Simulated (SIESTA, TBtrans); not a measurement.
# Transport through point contact of two Pt(111) tips, apexes (Pt and Pt) 2.66 Å apart as built, 3 x 3 cell, first of a series, part 2 of 3

The experiment to be met: the conductance histogram of clean platinum break junctions at 4.2 K has a large peak at 1.4 to 1.8 G0, from contacts of one atom (Measurement of the conductance of a hydrogen molecule (2002), arXiv cond-mat/0208407). How does the conductance change along a series of junctions, the first being point contact of two Pt(111) tips, apexes (Pt and Pt) 2.66 Å apart as built, 3 x 3 cell? The current runs along the third cell vector; the first and last atoms are layers of the leads.

SIESTA 5.4.2 and TBtrans 5.4.2; LDA, numerical atomic orbitals (SZP), PseudoDojo norm-conserving files converted to PSML; Green functions with half-infinite leads (the session's first sound run).

So far, conductance (G₀): step 4 (transmission at zero bias, case apex distance 2.66 Å) 1.88; step 6 (another cell, case apex distance 2.81 Å) 2.09. Also open channels of the lead: step 4 16.2.

## (7) Self-consistent junction, 0 V, case apex distance 3.21 Å

This step: LDA, numerical atomic orbitals (SZP), PseudoDojo norm-conserving files converted to PSML; periodic run of the junction (SIESTA 5.4.2).

Changed here: apex distance 3.21 Å.

Contents of DEV.fdf:

```
SystemLabel DEV
NumberOfAtoms 71
NumberOfSpecies 1
%block ChemicalSpeciesLabel
  1 78 Pt
%endblock ChemicalSpeciesLabel
LatticeConstant 1.0 Ang
%block LatticeVectors
  8.421642 0.000000 0.000000
  4.210821 7.293356 0.000000
  0.000000 0.000000 25.901598
%endblock LatticeVectors
AtomicCoordinatesFormat Ang
%block AtomicCoordinatesAndAtomicSpecies
  0.000000 0.000000 1.146040 1
  1.403607 2.431119 1.146040 1
  2.807214 4.862237 1.146040 1
  2.807214 0.000000 1.146040 1
  4.210821 2.431119 1.146040 1
  5.614428 4.862237 1.146040 1
  5.614428 0.000000 1.146040 1
  7.018035 2.431119 1.146040 1
  8.421642 4.862237 1.146040 1
  1.403607 0.810373 3.438121 1
  2.807214 3.241491 3.438121 1
  4.210821 5.672610 3.438121 1
  4.210821 0.810373 3.438121 1
  5.614428 3.241491 3.438121 1
  7.018035 5.672610 3.438121 1
  7.018035 0.810373 3.438121 1
  8.421642 3.241491 3.438121 1
  9.825249 5.672610 3.438121 1
  2.807214 1.620746 5.730201 1
  4.210821 4.051864 5.730201 1
  5.614428 6.482983 5.730201 1
  5.614428 1.620746 5.730201 1
  7.018035 4.051864 5.730201 1
  8.421642 6.482983 5.730201 1
  8.421642 1.620746 5.730201 1
  9.825249 4.051864 5.730201 1
  11.228856 6.482983 5.730201 1
  4.210821 2.431119 8.022282 1
  5.614428 4.862237 8.022282 1
  7.018035 2.431119 8.022282 1
  5.614428 3.241491 10.199759 1
  5.614428 3.241491 13.409759 1
  4.210821 2.431119 15.587235 1
  5.614428 4.862237 15.587235 1
  7.018035 2.431119 15.587235 1
  2.807214 1.620746 17.879316 1
  4.210821 4.051864 17.879316 1
  5.614428 6.482983 17.879316 1
  5.614428 1.620746 17.879316 1
  7.018035 4.051864 17.879316 1
  8.421642 6.482983 17.879316 1
  8.421642 1.620746 17.879316 1
  9.825249 4.051864 17.879316 1
  11.228856 6.482983 17.879316 1
  0.000000 0.000000 20.171396 1
  1.403607 2.431119 20.171396 1
  2.807214 4.862237 20.171396 1
  2.807214 0.000000 20.171396 1
  4.210821 2.431119 20.171396 1
  5.614428 4.862237 20.171396 1
  5.614428 0.000000 20.171396 1
  7.018035 2.431119 20.171396 1
  8.421642 4.862237 20.171396 1
  1.403607 0.810373 22.463477 1
  2.807214 3.241491 22.463477 1
  4.210821 5.672610 22.463477 1
  4.210821 0.810373 22.463477 1
  5.614428 3.241491 22.463477 1
  7.018035 5.672610 22.463477 1
  7.018035 0.810373 22.463477 1
  8.421642 3.241491 22.463477 1
  9.825249 5.672610 22.463477 1
  2.807214 1.620746 24.755557 1
  4.210821 4.051864 24.755557 1
  5.614428 6.482983 24.755557 1
  5.614428 1.620746 24.755557 1
  7.018035 4.051864 24.755557 1
  8.421642 6.482983 24.755557 1
  8.421642 1.620746 24.755557 1
  9.825249 4.051864 24.755557 1
  11.228856 6.482983 24.755557 1
%endblock AtomicCoordinatesAndAtomicSpecies
XC.Functional LDA
XC.Authors PW92
PAO.BasisSize SZP
PAO.EnergyShift 0.01 Ry
PAO.SplitNorm 0.15
Mesh.Cutoff 300 Ry
ElectronicTemperature 300 K
Spin non-polarized
MaxSCFIterations 200
SCF.MustConverge true
SCF.DM.Tolerance 0.0001
SCF.H.Tolerance 0.001 eV
SCF.Mixer.Method Pulay
SCF.Mixer.Weight 0.05
SCF.Mixer.History 10
WriteMullikenPop 1
%block kgrid.MonkhorstPack
  4 0 0 0.0
  0 4 0 0.0
  0 0 2 0.0
%endblock kgrid.MonkhorstPack
%block TS.Elecs
  Left
  Right
%endblock TS.Elecs
%block TS.Elec.Left
  HS ELEC.TSHS
  chemical-potential Left
  semi-inf-direction -A3
  electrode-position 1
  bulk false
  Eta 0.0001 eV
  Out-of-core true
  tbt.Out-of-core false
%endblock TS.Elec.Left
%block TS.Elec.Right
  HS ELEC.TSHS
  chemical-potential Right
  semi-inf-direction +A3
  electrode-position end -1
  bulk false
  Eta 0.0001 eV
  Out-of-core true
  tbt.Out-of-core false
%endblock TS.Elec.Right
%block TS.ChemPots
  Left
  Right
%endblock TS.ChemPots
%block TS.ChemPot.Left
  mu V/2
  contour.eq
    begin
      C-Left
      T-Left
    end
%endblock TS.ChemPot.Left
%block TS.Contour.C-Left
  part circle
  from -120.0 eV + V/2 to -10 kT + V/2
  points 40
  method g-legendre
%endblock TS.Contour.C-Left
%block TS.Contour.T-Left
  part tail
  from prev to inf
  points 10
  method g-fermi
%endblock TS.Contour.T-Left
%block TS.ChemPot.Right
  mu -V/2
  contour.eq
    begin
      C-Right
      T-Right
    end
%endblock TS.ChemPot.Right
%block TS.Contour.C-Right
  part circle
  from -120.0 eV - V/2 to -10 kT - V/2
  points 40
  method g-legendre
%endblock TS.Contour.C-Right
%block TS.Contour.T-Right
  part tail
  from prev to inf
  points 10
  method g-fermi
%endblock TS.Contour.T-Right
TS.Elecs.Neglect.Principal true
TS.Contours.Eq.Pole 2.5 eV
%block TS.Contours.nEq
  neq
%endblock TS.Contours.nEq
%block TS.Contour.nEq.neq
  part line
  from -|V|/2 - 5 kT to |V|/2 + 5 kT
  delta 0.02 eV
  method mid-rule
%endblock TS.Contour.nEq.neq
SaveElectrostaticPotential true
DM.UseSaveDM true
SolutionMethod diagon
TS.HS.Save true
```

On the command line:

```console
OMP_NUM_THREADS=1 mpirun -n 4 siesta DEV.fdf > s2.scf0.out
```

Wall time 16 min (4 MPI ranks of Arm Neoverse V1, shared host); peak memory 1.3 GiB.

The largest force on an atom between the electrode layers is 2.3 eV/Å, so this geometry lies well off its minimum at this level.

## (8) Transmission at zero bias, case apex distance 3.21 Å

This step: LDA, numerical atomic orbitals (SZP), PseudoDojo norm-conserving files converted to PSML; Hamiltonian of the periodic cell between leads' self-energies (TBtrans 5.4.2).

Contents of TBT.fdf:

```
TS.Voltage 0 eV
TBT.HS DEV.TSHS
%block TBT.k
  4 0 0 0.0
  0 4 0 0.0
  0 0 1 0.0
%endblock TBT.k
%block TBT.Contour.line
  from -1.02 eV to 1.02 eV
  delta 0.04 eV
  method mid-rule
%endblock TBT.Contour.line
TBT.T.Bulk true
TBT.DOS.Gf true
TBT.T.Eig 3
TBT.Elecs.Eta 0.0001 eV
%include DEV.fdf
```

On the command line:

```console
OMP_NUM_THREADS=1 mpirun -n 4 tbtrans TBT.fdf > s2.tbt0.out
```

It took 10 min on 4 MPI ranks; peak memory 0.42 GiB.

One spin. The transmission by energy, zero at the Fermi level:

```tsv
energy (eV)	transmission
-1.000	0.809
-0.920	1.06
-0.880	1.17
-0.800	0.999
-0.720	1.16
-0.640	2.09
-0.600	1.94
-0.520	1.22
-0.440	1.14
-0.320	1.29
-0.240	1.69
-0.160	1.97
-0.040	2.51
0.000	2.29
0.040	2.34
0.160	1.25
0.240	1.06
0.320	0.975
0.440	0.911
0.520	0.886
0.600	0.884
0.720	0.913
0.800	0.910
0.920	0.917
1.000	0.928
```

The conductance is 2.32 G0, 23 % over that of the case apex distance 2.66 Å. The largest eigenchannels at the Fermi level pass 0.99, 0.76 and 0.53 (means over the transverse mesh).

## (9) Self-consistent junction, 0 V, case apex distance 3.71 Å

This step: LDA, numerical atomic orbitals (SZP), PseudoDojo norm-conserving files converted to PSML; periodic run of the junction (SIESTA 5.4.2).

Changed here: apex distance 3.71 Å.

DEV.fdf, as its differences from that of step 7:

```diff
@@ -10,3 +10,3 @@
   4.210821 7.293356 0.000000
-  0.000000 0.000000 25.901598
+  0.000000 0.000000 26.401598
 %endblock LatticeVectors
@@ -45,42 +45,42 @@
   5.614428 3.241491 10.199759 1
-  5.614428 3.241491 13.409759 1
-  4.210821 2.431119 15.587235 1
-  5.614428 4.862237 15.587235 1
-  7.018035 2.431119 15.587235 1
-  2.807214 1.620746 17.879316 1
-  4.210821 4.051864 17.879316 1
-  5.614428 6.482983 17.879316 1
-  5.614428 1.620746 17.879316 1
-  7.018035 4.051864 17.879316 1
-  8.421642 6.482983 17.879316 1
-  8.421642 1.620746 17.879316 1
-  9.825249 4.051864 17.879316 1
-  11.228856 6.482983 17.879316 1
-  0.000000 0.000000 20.171396 1
-  1.403607 2.431119 20.171396 1
-  2.807214 4.862237 20.171396 1
-  2.807214 0.000000 20.171396 1
-  4.210821 2.431119 20.171396 1
-  5.614428 4.862237 20.171396 1
-  5.614428 0.000000 20.171396 1
-  7.018035 2.431119 20.171396 1
-  8.421642 4.862237 20.171396 1
-  1.403607 0.810373 22.463477 1
-  2.807214 3.241491 22.463477 1
-  4.210821 5.672610 22.463477 1
-  4.210821 0.810373 22.463477 1
-  5.614428 3.241491 22.463477 1
-  7.018035 5.672610 22.463477 1
-  7.018035 0.810373 22.463477 1
-  8.421642 3.241491 22.463477 1
-  9.825249 5.672610 22.463477 1
-  2.807214 1.620746 24.755557 1
-  4.210821 4.051864 24.755557 1
-  5.614428 6.482983 24.755557 1
-  5.614428 1.620746 24.755557 1
-  7.018035 4.051864 24.755557 1
-  8.421642 6.482983 24.755557 1
-  8.421642 1.620746 24.755557 1
-  9.825249 4.051864 24.755557 1
-  11.228856 6.482983 24.755557 1
+  5.614428 3.241491 13.909759 1
+  4.210821 2.431119 16.087235 1
+  5.614428 4.862237 16.087235 1
+  7.018035 2.431119 16.087235 1
+  2.807214 1.620746 18.379316 1
+  4.210821 4.051864 18.379316 1
+  5.614428 6.482983 18.379316 1
+  5.614428 1.620746 18.379316 1
+  7.018035 4.051864 18.379316 1
+  8.421642 6.482983 18.379316 1
+  8.421642 1.620746 18.379316 1
+  9.825249 4.051864 18.379316 1
+  11.228856 6.482983 18.379316 1
+  0.000000 0.000000 20.671396 1
+  1.403607 2.431119 20.671396 1
+  2.807214 4.862237 20.671396 1
+  2.807214 0.000000 20.671396 1
+  4.210821 2.431119 20.671396 1
+  5.614428 4.862237 20.671396 1
+  5.614428 0.000000 20.671396 1
+  7.018035 2.431119 20.671396 1
+  8.421642 4.862237 20.671396 1
+  1.403607 0.810373 22.963477 1
+  2.807214 3.241491 22.963477 1
+  4.210821 5.672610 22.963477 1
+  4.210821 0.810373 22.963477 1
+  5.614428 3.241491 22.963477 1
+  7.018035 5.672610 22.963477 1
+  7.018035 0.810373 22.963477 1
+  8.421642 3.241491 22.963477 1
+  9.825249 5.672610 22.963477 1
+  2.807214 1.620746 25.255557 1
+  4.210821 4.051864 25.255557 1
+  5.614428 6.482983 25.255557 1
+  5.614428 1.620746 25.255557 1
+  7.018035 4.051864 25.255557 1
+  8.421642 6.482983 25.255557 1
+  8.421642 1.620746 25.255557 1
+  9.825249 4.051864 25.255557 1
+  11.228856 6.482983 25.255557 1
 %endblock AtomicCoordinatesAndAtomicSpecies
```

On the command line:

```console
OMP_NUM_THREADS=1 mpirun -n 4 siesta DEV.fdf > s3.scf0.out
```

Wall time 17 min (4 MPI ranks); peak memory 1.4 GiB.

The largest force on an atom between the electrode layers is 3.2 eV/Å, so this geometry lies far from its minimum at this level.

## (10) Transmission at zero bias, case apex distance 3.71 Å

This step: LDA, numerical atomic orbitals (SZP), PseudoDojo norm-conserving files converted to PSML; Hamiltonian of the periodic cell between leads' self-energies (TBtrans 5.4.2).

TBT.fdf is that of step 8.

On the command line:

```console
OMP_NUM_THREADS=1 mpirun -n 4 tbtrans TBT.fdf > s3.tbt0.out
```

Wall time 11 min (4 MPI ranks); peak memory 0.42 GiB.

One spin. Transmission against energy, zero at the Fermi level:

energy (eV), transmission and a bar from the least value:
```
   -1.000       0.80 #########
   -0.920       0.78 #########
   -0.880       0.62 #####
   -0.800       0.40 
   -0.720       0.46 #
   -0.640       0.71 #######
   -0.600       0.74 ########
   -0.520       0.62 #####
   -0.440       0.54 ###
   -0.360       0.49 ##
   -0.320       0.52 ###
   -0.240       0.69 #######
   -0.160       0.73 ########
   -0.120       0.81 #########
   -0.040       1.53 ##########################
    0.000       1.70 ##############################
    0.040       1.54 ##########################
    0.120       0.89 ###########
    0.160       0.85 ###########
    0.240       0.81 #########
    0.320       0.71 #######
    0.360       0.67 ######
    0.440       0.64 ######
    0.520       0.62 #####
    0.600       0.63 #####
    0.640       0.66 ######
    0.720       0.68 ######
    0.800       0.68 ######
    0.880       0.69 #######
    0.920       0.70 #######
    1.000       0.71 #######
```

The conductance is 1.49 G0, 21 % under that of the case apex distance 2.66 Å. That is a thermal mean; T at the Fermi level itself gives 1.70 G0, and T(E) is not smooth near it. The largest eigenchannels at the Fermi level pass 0.79, 0.55 and 0.36 (means over the transverse mesh).

## (11) The junction at zero bias, case apex distance 4.31 Å

This step: LDA, numerical atomic orbitals (SZP), PseudoDojo norm-conserving files converted to PSML; periodic run of the junction (SIESTA 5.4.2).

Changed here: apex distance 4.31 Å.

DEV.fdf, as its differences from that of step 9:

```diff
@@ -10,3 +10,3 @@
   4.210821 7.293356 0.000000
-  0.000000 0.000000 26.401598
+  0.000000 0.000000 27.001598
 %endblock LatticeVectors
@@ -45,42 +45,42 @@
   5.614428 3.241491 10.199759 1
-  5.614428 3.241491 13.909759 1
-  4.210821 2.431119 16.087235 1
-  5.614428 4.862237 16.087235 1
-  7.018035 2.431119 16.087235 1
-  2.807214 1.620746 18.379316 1
-  4.210821 4.051864 18.379316 1
-  5.614428 6.482983 18.379316 1
-  5.614428 1.620746 18.379316 1
-  7.018035 4.051864 18.379316 1
-  8.421642 6.482983 18.379316 1
-  8.421642 1.620746 18.379316 1
-  9.825249 4.051864 18.379316 1
-  11.228856 6.482983 18.379316 1
-  0.000000 0.000000 20.671396 1
-  1.403607 2.431119 20.671396 1
-  2.807214 4.862237 20.671396 1
-  2.807214 0.000000 20.671396 1
-  4.210821 2.431119 20.671396 1
-  5.614428 4.862237 20.671396 1
-  5.614428 0.000000 20.671396 1
-  7.018035 2.431119 20.671396 1
-  8.421642 4.862237 20.671396 1
-  1.403607 0.810373 22.963477 1
-  2.807214 3.241491 22.963477 1
-  4.210821 5.672610 22.963477 1
-  4.210821 0.810373 22.963477 1
-  5.614428 3.241491 22.963477 1
-  7.018035 5.672610 22.963477 1
-  7.018035 0.810373 22.963477 1
-  8.421642 3.241491 22.963477 1
-  9.825249 5.672610 22.963477 1
-  2.807214 1.620746 25.255557 1
-  4.210821 4.051864 25.255557 1
-  5.614428 6.482983 25.255557 1
-  5.614428 1.620746 25.255557 1
-  7.018035 4.051864 25.255557 1
-  8.421642 6.482983 25.255557 1
-  8.421642 1.620746 25.255557 1
-  9.825249 4.051864 25.255557 1
-  11.228856 6.482983 25.255557 1
+  5.614428 3.241491 14.509759 1
+  4.210821 2.431119 16.687235 1
+  5.614428 4.862237 16.687235 1
+  7.018035 2.431119 16.687235 1
+  2.807214 1.620746 18.979316 1
+  4.210821 4.051864 18.979316 1
+  5.614428 6.482983 18.979316 1
+  5.614428 1.620746 18.979316 1
+  7.018035 4.051864 18.979316 1
+  8.421642 6.482983 18.979316 1
+  8.421642 1.620746 18.979316 1
+  9.825249 4.051864 18.979316 1
+  11.228856 6.482983 18.979316 1
+  0.000000 0.000000 21.271396 1
+  1.403607 2.431119 21.271396 1
+  2.807214 4.862237 21.271396 1
+  2.807214 0.000000 21.271396 1
+  4.210821 2.431119 21.271396 1
+  5.614428 4.862237 21.271396 1
+  5.614428 0.000000 21.271396 1
+  7.018035 2.431119 21.271396 1
+  8.421642 4.862237 21.271396 1
+  1.403607 0.810373 23.563477 1
+  2.807214 3.241491 23.563477 1
+  4.210821 5.672610 23.563477 1
+  4.210821 0.810373 23.563477 1
+  5.614428 3.241491 23.563477 1
+  7.018035 5.672610 23.563477 1
+  7.018035 0.810373 23.563477 1
+  8.421642 3.241491 23.563477 1
+  9.825249 5.672610 23.563477 1
+  2.807214 1.620746 25.855557 1
+  4.210821 4.051864 25.855557 1
+  5.614428 6.482983 25.855557 1
+  5.614428 1.620746 25.855557 1
+  7.018035 4.051864 25.855557 1
+  8.421642 6.482983 25.855557 1
+  8.421642 1.620746 25.855557 1
+  9.825249 4.051864 25.855557 1
+  11.228856 6.482983 25.855557 1
 %endblock AtomicCoordinatesAndAtomicSpecies
```

On the command line:

```console
OMP_NUM_THREADS=1 mpirun -n 4 siesta DEV.fdf > s4.scf0.out
```

Elapsed: 17 min, on 4 MPI ranks; peak memory 1.4 GiB.

The largest force on an atom between the electrode layers is 3.9 eV/Å, so this geometry lies far from its minimum at this level.

## (12) T(E) at 0 V, case apex distance 4.31 Å

This step: LDA, numerical atomic orbitals (SZP), PseudoDojo norm-conserving files converted to PSML; Hamiltonian of the periodic cell between leads' self-energies (TBtrans 5.4.2).

TBT.fdf is that of step 10.

On the command line:

```console
OMP_NUM_THREADS=1 mpirun -n 4 tbtrans TBT.fdf > s4.tbt0.out
```

It took 10 min on 4 MPI ranks; peak memory 0.42 GiB.

One spin. Table of transmission by energy, zero at the Fermi level:

```tsv
energy (eV)	transmission
-1.000	0.234
-0.960	0.171
-0.880	0.163
-0.840	0.130
-0.800	0.107
-0.720	0.124
-0.680	0.169
-0.640	0.212
-0.560	0.226
-0.520	0.213
-0.440	0.174
-0.400	0.150
-0.360	0.150
-0.280	0.169
-0.240	0.201
-0.200	0.210
-0.120	0.194
-0.080	0.262
-0.040	0.390
0.000	0.454
0.040	0.506
0.080	0.459
0.120	0.447
0.200	0.430
0.240	0.395
0.280	0.349
0.360	0.299
0.400	0.295
0.440	0.290
0.520	0.279
0.560	0.292
0.640	0.315
0.680	0.326
0.720	0.330
0.800	0.334
0.840	0.337
0.880	0.342
0.960	0.356
1.000	0.364
```

The conductance is 0.430 G0, 0.23 times that of the case apex distance 2.66 Å. The largest eigenchannels at the Fermi level pass 0.35, 0.061 and 0.038 (means over the transverse mesh).

(Part 2 of 3 ends here.)

[Logs are printed without paths, hosts, clocks, repeated set-up lines and the standing remarks that a program may print on its own settings, such as how far it seeks lower states.]

[Hosts, paths, dates, database ids (printed as entryN), source tags and the programs' standing remarks are cut or masked in the printed files.]
